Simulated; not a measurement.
# Magnetic state of GdNi2B2C from several starts

Aim: find out whether GdNi2B2C carries moments, and which collinear order costs least.

Main program and level: unnamed code; PBEsol with U = 6 eV on Gd f; plane-wave spin-polarised DFT, collinear, default PAW files, self-consistent single point.

This is a report of a sequence of runs, with most program output left out.

In doubt: couplings from runs with rigid moments are approximate, which bears on exchange couplings and what follows from them.

## 1. The structure

Symmetry: I4/mmm, No. 139, tetragonal system. The conventional cell has a = 3.585 Å, b = 3.585 Å, c = 10.292 Å, α = 90.00°, β = 90.00°, γ = 90.00°. Nearest to Gd lie 4 C at 2.54 Å and 8 B at 2.94 Å. Nearest to Ni lie 4 B at 2.09 Å. Nearest to B lie 1 C at 1.50 Å and 4 Ni at 2.09 Å and 4 Gd at 2.94 Å. Nearest to C lie 2 B at 1.50 Å and 4 Gd at 2.54 Å. Farther neighbours are not listed.

As a file:

```cif
data_structure
_symmetry_space_group_name_H-M 'P 1'
_symmetry_Int_Tables_number 1
_cell_length_a 5.7368
_cell_length_b 5.7368
_cell_length_c 5.7368
_cell_angle_alpha 143.582
_cell_angle_beta 143.582
_cell_angle_gamma 52.453
_cell_volume 66.15
loop_
_atom_site_label
_atom_site_type_symbol
_atom_site_fract_x
_atom_site_fract_y
_atom_site_fract_z
_atom_site_occupancy
Gd1 Gd 0.00000 0.00000 0.00000 1
Ni2 Ni 0.75000 0.25000 0.50000 1
Ni3 Ni 0.25000 0.75000 0.50000 1
B4 B 0.35472 0.35472 0.00000 1
B5 B 0.64528 0.64528 0.00000 1
C6 C 0.50000 0.50000 0.00000 1
```

## 2. Run 1 (ferro +++)

The density is converged from the given moments; the state reached depends on that start.

All moments start parallel, the simplest order.

File input.yaml:

```yaml
crystal:
  lattice:
    - [-1.792661, 1.792661, 5.146227]
    - [1.792661, -1.792661, 5.146227]
    - [1.792661, 1.792661, -5.146227]
  atoms:
    - { symbol: Gd, position: [0.0, 0.0, 0.0], spin: 7.0 }
    - { symbol: Ni, position: [0.75, 0.25, 0.5], spin: 1.0 }
    - { symbol: Ni, position: [0.25, 0.75, 0.5], spin: 1.0 }
    - { symbol: B, position: [0.354715, 0.354715, 0.0] }
    - { symbol: B, position: [0.645285, 0.645285, 0.0] }
    - { symbol: C, position: [0.5, 0.5, 0.0] }
magnetization:
  spin_polarized: true
kpoints:
  mp_grid: { grid: [14, 14, 14] }
hamiltonian:
  xc: pbesol
  hubbard:
    sites: [{ species: Gd, l: f, u_eff: 6.0 }]
    projectors: ortho-atomic
scf:
  occupations: { method: fermi_dirac, width: 0.1 }
checkpoint:
  write: ground.run
  compress: false
  write_wavefunctions: false
  write_every: 100000
```

Started as:

```
$ dft run input.yaml --threads 4 --pin off --max-ram 8192MiB --backend cpu --events-out ev --progress --plain --runs-dir out
```

Run time: 62 s. Hardware: 4 threads of Arm Neoverse V2, shared host; peak memory 1.5 GiB; 3.7 min of CPU time.

Site moment by atom:

| atom | site moment (μB) |
| --- | --- |
| Gd1 | 6.95 |
| Ni2 | 0.02 |
| Ni3 | 0.02 |
| B4 | 0.00 |
| B5 | 0.00 |
| C6 | -0.02 |

The run ends ferromagnetic, with moments up to 6.95 μB; some typed moments fell under 0.15 μB.

## 3. Run 2 (ferri ++−)

Now an order with opposed moments, at the same cutoff and smearing.

input.yaml, as its differences from that of step 2:

```diff
@@ -8,3 +8,3 @@
     - { symbol: Ni, position: [0.75, 0.25, 0.5], spin: 1.0 }
-    - { symbol: Ni, position: [0.25, 0.75, 0.5], spin: 1.0 }
+    - { symbol: Ni, position: [0.25, 0.75, 0.5], spin: -1.0 }
     - { symbol: B, position: [0.354715, 0.354715, 0.0] }
@@ -28 +28,6 @@
   write_every: 100000
+output:
+  write_density: true
+  write_potential: true
+  elf: true
+  volumetric_format: npy
```

The job ended after 2.2 min (4 threads; peak memory 1.7 GiB).

Site moment by atom:

| atom | site moment (μB) |
| --- | --- |
| Gd1 | 6.95 |
| Ni2 | 0.02 |
| Ni3 | 0.02 |
| B4 | 0.00 |
| B5 | 0.00 |
| C6 | -0.02 |

The run ends ferromagnetic, with moments up to 6.95 μB; some typed moments fell under 0.15 μB.

Spin density in the ac plane of the conventional cell at fractional y = 0.000, with atoms of Gd and Ni and B and C within 0.2 Å of it.

Values in e/Å³, 24 rows by 14 columns, each cell a mean:
```
 9  6  2  0  0  0  0  0  0  0  0  1  3  7
 1  1  0  0  0  0  0  0  0  0  0  0  0  1
 0  0  0  0  0  0  0  0  0  0  0  0  0  0
 0  0  0  0  0  0  0  0  0  0  0  0  0  0
 0  0  0  0  0  0  0  0  0  0  0  0  0  0
 0  0  0  0  0  0  0  0  0  0  0  0  0  0
 0  0  0  0  0  0  0  0  0  0  0  0  0  0
 0  0  0  0  0  0  0  0  0  0  0  0  0  0
 0  0  0  0  0  0  0  0  0  0  0  0  0  0
 0  0  0  0  0  0  0  0  0  0  0  0  0  0
 0  0  0  0  0  0  0  0  0  0  0  0  0  0
 0  0  0  0  0  0  0  0  0  0  0  0  0  0
 0  0  0  0  0  0  0  0  0  0  0  0  0  0
 0  0  0  0  0  0  0  0  0  0  0  0  0  0
 0  0  0  0  0  0  0  0  0  0  0  0  0  0
 0  0  0  0  0  0  0  0  0  0  0  0  0  0
 0  0  0  0  0  0  0  0  0  0  0  0  0  0
 0  0  0  0  0  0  0  0  0  0  0  0  0  0
 0  0  0  0  0  0  0  0  0  0  0  0  0  0
 0  0  0  0  0  0  0  0  0  0  0  0  0  0
 0  0  0  0  0  0  0  0  0  0  0  0  0  0
 0  0  0  0  0  0  0  0  0  0  0  0  0  0
 3  2  1  0  0  0  0  0  0  0  0  0  1  3
13  8  3  0  0  0  0  0  0  0  0  1  5 10
```
Columns run along a (3.6 Å), rows up along c (10.3 Å), edges of the conventional cell, whose origin can differ from the input's. Atoms in or near the plane, at fractional coordinates: Gd at (0.00, 0.00), Ni at (0.50, 0.75), Ni at (0.50, 0.25), B at (0.00, 0.35), B at (0.00, 0.65), C at (0.00, 0.50).

Valence density in the ac plane of the conventional cell at fractional y = 0.000, with atoms of Gd and Ni and B and C within 0.2 Å of it. It is the smooth field of the valence electrons, not physical close to the nuclei.

Ten steps, logarithmic in the rise over the least value, from '_' (0 e/Å³) to '@' (43 e/Å³), each cell a mean:
```
****++--..__________..--++**
====::..______________..--==
....______________________..
____________......__________
________..--++**++::..______
______..--**@@@@%%++::..____
........::**%%@@##==::......
..........::------..........
........____________........
::::....______________....::
--::::..______________..::--
----::..____________....::--
----::..____________....::--
--::....______________..::::
::::....______________....::
............................
........::--++**++::........
........--**@@@@%%++::......
______..::**%%@@##==::______
________..::------..________
____________________________
::....__________________..::
++++--::____________..::==++
##**++--..__________::==**##
```
Columns run along a (3.6 Å), rows up along c (10.3 Å), edges of the conventional cell, whose origin can differ from the input's. Atoms in or near the plane, at fractional coordinates: Gd at (0.00, 0.00), Ni at (0.50, 0.75), Ni at (0.50, 0.25), B at (0.00, 0.35), B at (0.00, 0.65), C at (0.00, 0.50).

ELF in the ac plane of the conventional cell at fractional y = 0.000, with atoms of Gd and Ni and B and C within 0.2 Å of it. It is the smooth field of the valence electrons, not physical close to the nuclei.

Values, 24 rows by 14 columns, each cell a mean:
```
0.58 0.72 0.81 0.65 0.31 0.09 0.08 0.09 0.07 0.13 0.44 0.74 0.81 0.69
0.75 0.72 0.60 0.36 0.14 0.09 0.11 0.12 0.10 0.09 0.20 0.45 0.66 0.74
0.32 0.28 0.19 0.14 0.13 0.16 0.19 0.19 0.18 0.15 0.12 0.14 0.22 0.30
0.13 0.14 0.16 0.18 0.19 0.20 0.21 0.22 0.21 0.19 0.19 0.18 0.15 0.13
0.22 0.22 0.21 0.17 0.18 0.25 0.32 0.35 0.30 0.21 0.17 0.19 0.22 0.22
0.40 0.38 0.28 0.19 0.22 0.37 0.54 0.60 0.48 0.30 0.20 0.21 0.33 0.39
0.58 0.59 0.52 0.32 0.25 0.33 0.46 0.52 0.42 0.29 0.26 0.39 0.56 0.57
0.25 0.39 0.61 0.55 0.33 0.24 0.26 0.27 0.25 0.26 0.40 0.60 0.54 0.32
0.07 0.18 0.44 0.54 0.42 0.27 0.22 0.21 0.23 0.31 0.47 0.54 0.33 0.13
0.62 0.62 0.63 0.54 0.40 0.25 0.19 0.17 0.20 0.30 0.45 0.59 0.63 0.63
0.77 0.78 0.78 0.67 0.48 0.25 0.14 0.11 0.16 0.33 0.55 0.72 0.78 0.77
0.21 0.43 0.70 0.72 0.57 0.29 0.13 0.09 0.17 0.40 0.64 0.74 0.61 0.34
0.42 0.57 0.73 0.71 0.54 0.28 0.13 0.10 0.16 0.37 0.62 0.74 0.69 0.52
0.83 0.80 0.76 0.62 0.43 0.25 0.15 0.13 0.17 0.30 0.50 0.68 0.78 0.81
0.35 0.42 0.52 0.52 0.40 0.27 0.21 0.20 0.22 0.31 0.45 0.54 0.47 0.38
0.06 0.19 0.48 0.56 0.40 0.25 0.22 0.22 0.22 0.29 0.47 0.58 0.37 0.13
0.42 0.52 0.62 0.47 0.29 0.27 0.32 0.35 0.30 0.25 0.34 0.55 0.61 0.48
0.54 0.52 0.41 0.26 0.24 0.37 0.53 0.60 0.48 0.31 0.23 0.29 0.47 0.53
0.31 0.30 0.24 0.17 0.20 0.33 0.46 0.52 0.42 0.27 0.18 0.19 0.27 0.31
0.18 0.19 0.20 0.19 0.18 0.21 0.25 0.27 0.24 0.20 0.18 0.19 0.20 0.18
0.14 0.14 0.13 0.16 0.18 0.20 0.21 0.21 0.20 0.19 0.17 0.15 0.14 0.15
0.52 0.46 0.31 0.17 0.10 0.13 0.16 0.17 0.15 0.12 0.12 0.23 0.38 0.49
0.77 0.79 0.73 0.50 0.20 0.08 0.09 0.10 0.08 0.10 0.30 0.59 0.77 0.77
0.37 0.67 0.82 0.70 0.35 0.10 0.07 0.08 0.07 0.16 0.50 0.78 0.79 0.55
```
Columns run along a (3.6 Å), rows up along c (10.3 Å), edges of the conventional cell, whose origin can differ from the input's. Atoms in or near the plane, at fractional coordinates: Gd at (0.00, 0.00), Ni at (0.50, 0.75), Ni at (0.50, 0.25), B at (0.00, 0.35), B at (0.00, 0.65), C at (0.00, 0.50).

## 4. Order 3, typed as antiferro q=(0,1/2,0) +−+−+−

Wavevectors q are in fractions of the reciprocal vectors of the first cell as typed.

This order needs a doubled cell of 12 atoms.

input.yaml, the sections that differ from step 3:

```yaml
crystal:
  lattice:
    - [-1.792661, 1.792661, 5.146227]
    - [3.585322, -3.585322, 10.292454]
    - [1.792661, 1.792661, -5.146227]
  atoms:
    - { symbol: Gd, position: [0.0, 0.0, 0.0], spin: 7.0 }
    - { symbol: Gd, position: [0.0, 0.5, 0.0], spin: -7.0 }
    - { symbol: Ni, position: [0.75, 0.125, 0.5], spin: 1.0 }
    - { symbol: Ni, position: [0.75, 0.625, 0.5], spin: -1.0 }
    - { symbol: Ni, position: [0.25, 0.375, 0.5], spin: 1.0 }
    - { symbol: Ni, position: [0.25, 0.875, 0.5], spin: -1.0 }
    - { symbol: B, position: [0.354715, 0.1773575, 0.0] }
    - { symbol: B, position: [0.354715, 0.6773575, 0.0] }
    - { symbol: B, position: [0.645285, 0.3226425, 0.0] }
    - { symbol: B, position: [0.645285, 0.8226425, 0.0] }
    - { symbol: C, position: [0.5, 0.25, 0.0] }
    - { symbol: C, position: [0.5, 0.75, 0.0] }
kpoints:
  mp_grid: { grid: [14, 7, 14] }
# magnetization, hamiltonian, scf, checkpoint: as in step 3
# output: removed
```

The job ended after 4.9 min (4 threads; peak memory 5.9 GiB).

Residual by cycle:

cycle, log10 residual and a bar from the least value:
```
        1        1.8 ##############################
        2        1.3 #######################
        3        0.4 ##########
        4        0.3 ########
        5       -0.3 
        6       -0.1 ##
```

The run was cut off at its time limit.

After 6 cycles the residual stands at 0.74.

The program's message: “Error: SIGTERM received: cancelled by the caller after 6 completed SCF iterations”

## 5. Order 4, typed as antiferro q=(1/2,1/2,1/2) +−+−+−

This order needs a doubled cell of 12 atoms.

input.yaml, the sections that differ from step 4:

```yaml
crystal:
  lattice:
    - [-3.585322, 3.585322, 10.292454]
    - [0.0, 0.0, 10.292454]
    - [0.0, 3.585322, 0.0]
  atoms:
    - { symbol: Gd, position: [0.0, 0.0, 0.0], spin: 7.0 }
    - { symbol: Gd, position: [0.5, 0.0, 0.0], spin: -7.0 }
    - { symbol: Ni, position: [0.0, 0.25, 0.5], spin: 1.0 }
    - { symbol: Ni, position: [0.5, 0.25, 0.5], spin: -1.0 }
    - { symbol: Ni, position: [0.5, 0.75, 0.5], spin: 1.0 }
    - { symbol: Ni, position: [0.0, 0.75, 0.5], spin: -1.0 }
    - { symbol: B, position: [0.0, 0.354715, 0.0] }
    - { symbol: B, position: [0.5, 0.354715, 0.0] }
    - { symbol: B, position: [0.0, 0.645285, 0.0] }
    - { symbol: B, position: [0.5, 0.645285, 0.0] }
    - { symbol: C, position: [0.0, 0.5, 0.0] }
    - { symbol: C, position: [0.5, 0.5, 0.0] }
kpoints:
  mp_grid: { grid: [7, 14, 14] }
# magnetization, hamiltonian, scf, checkpoint: as in step 4
```

Run time: 4.9 min. Hardware: 4 threads; peak memory 3.4 GiB.

The run was cut off at its time limit.

The program's message: “Error: SIGTERM received: cancelled by the caller after 8 completed SCF iterations”

## 6. Start 5: antiferro q=(0,0,1/2) +−+−+−

This order needs a doubled cell of 12 atoms.

input.yaml, the sections that differ from step 5:

```yaml
crystal:
  lattice:
    - [-1.792661, 1.792661, 5.146227]
    - [1.792661, -1.792661, 5.146227]
    - [3.585322, 3.585322, -10.292454]
  atoms:
    - { symbol: Gd, position: [0.0, 0.0, 0.0], spin: 7.0 }
    - { symbol: Gd, position: [0.0, 0.0, 0.5], spin: -7.0 }
    - { symbol: Ni, position: [0.75, 0.25, 0.25], spin: 1.0 }
    - { symbol: Ni, position: [0.75, 0.25, 0.75], spin: -1.0 }
    - { symbol: Ni, position: [0.25, 0.75, 0.25], spin: 1.0 }
    - { symbol: Ni, position: [0.25, 0.75, 0.75], spin: -1.0 }
    - { symbol: B, position: [0.354715, 0.354715, 0.0] }
    - { symbol: B, position: [0.354715, 0.354715, 0.5] }
    - { symbol: B, position: [0.645285, 0.645285, 0.0] }
    - { symbol: B, position: [0.645285, 0.645285, 0.5] }
    - { symbol: C, position: [0.5, 0.5, 0.0] }
    - { symbol: C, position: [0.5, 0.5, 0.5] }
kpoints:
  mp_grid: { grid: [14, 14, 7] }
# magnetization, hamiltonian, scf, checkpoint: as in step 5
```

Wall time 5 min (4 threads); peak memory 4.8 GiB.

Residual by cycle:

cycle, log10 residual and a bar from the least value:
```
        1        1.8 ##############################
        2        1.3 ############################
        3        0.4 ########################
        4        0.1 ######################
        5       -1.1 #################
        6       -1.8 ##############
        7       -1.2 ################
        8       -1.9 #############
        9       -2.9 #########
       10       -3.6 ######
       11       -4.8
```

The run was cut off at its time limit.

After 11 cycles the residual stands at 1.5e-5.

## 7. Energies of the orders

Lowest of the starts tried; no proof of the ground state; magnetic atoms are those with over 0.25 μB in the lowest state with moments; «order kept» is no where a typed moment turned over or fell under 0.15 μB. Ranking, by row:

| typed order | final state | order kept | energy over the lowest (meV an atom) | energy (meV a magnetic atom) | largest moment (μB) | net moment (μB a cell) | atoms |
| --- | --- | --- | --- | --- | --- | --- | --- |
| ferri ++- | ferromagnetic | no | 0 | 0 | 6.947 | 7.134 | 6 |
| ferro +++ | ferromagnetic | no | 0.001 | 0.003 | 6.947 | 7.134 | 6 |

## 8. What came out

```yaml
lowest_state_found: ferromagnetic (typed ferri ++−)
largest_site_moment_in_that_state: 6.95 μB
net_moment_a_cell_in_that_state: 7.13 μB
```

What this shows: Of the runs that finished, the ferromagnetic state from the start «ferri ++−» lies lowest, with moments up to 6.95 μB. A coupling run on the lowest state with moments reads a negative rotation (-3.0 meV a cell at q = (0.00, -0.50, 0.00) of its cell, a point of a coarse mesh), so another order, collinear or not, may lie lower; for orders in the ranking the self-consistent energies outweigh this reading. Not in the ranking, since the run did not finish: «antiferro q=(0,1/2,0) +−+−+−», «antiferro q=(1/2,1/2,1/2) +−+−+−» and «antiferro q=(0,0,1/2) +−+−+−».

Caveats: Only free energies at a smearing of 0.1 eV are compared; with states at the Fermi level the differences shift at zero width. Only the starts of this study were tried, which is no proof of the ground state: further patterns and wavevectors are not in the ranking. The cell is a computed entry of a database, at its computed volume; whether it is the phase that this substance takes at low temperature was not checked, so the results belong to this structure alone. The 4f shell is half filled, so it carries no orbital moment to first order.

[Logs and program files are shortened in this print: banners, set-up blocks, solver, clock and traceback lines can be left out without a mark of their own.]

[Logs are printed without paths, hosts, clocks, repeated set-up lines and the standing remarks that a program may print on its own settings, such as how far it seeks lower states.]

[Hosts, paths, dates, database ids (printed as entryN), source tags and the programs' standing remarks are cut or masked in the printed files.]

[Where a cell is said to come from a database of computed structures, the database is the Materials Project.]
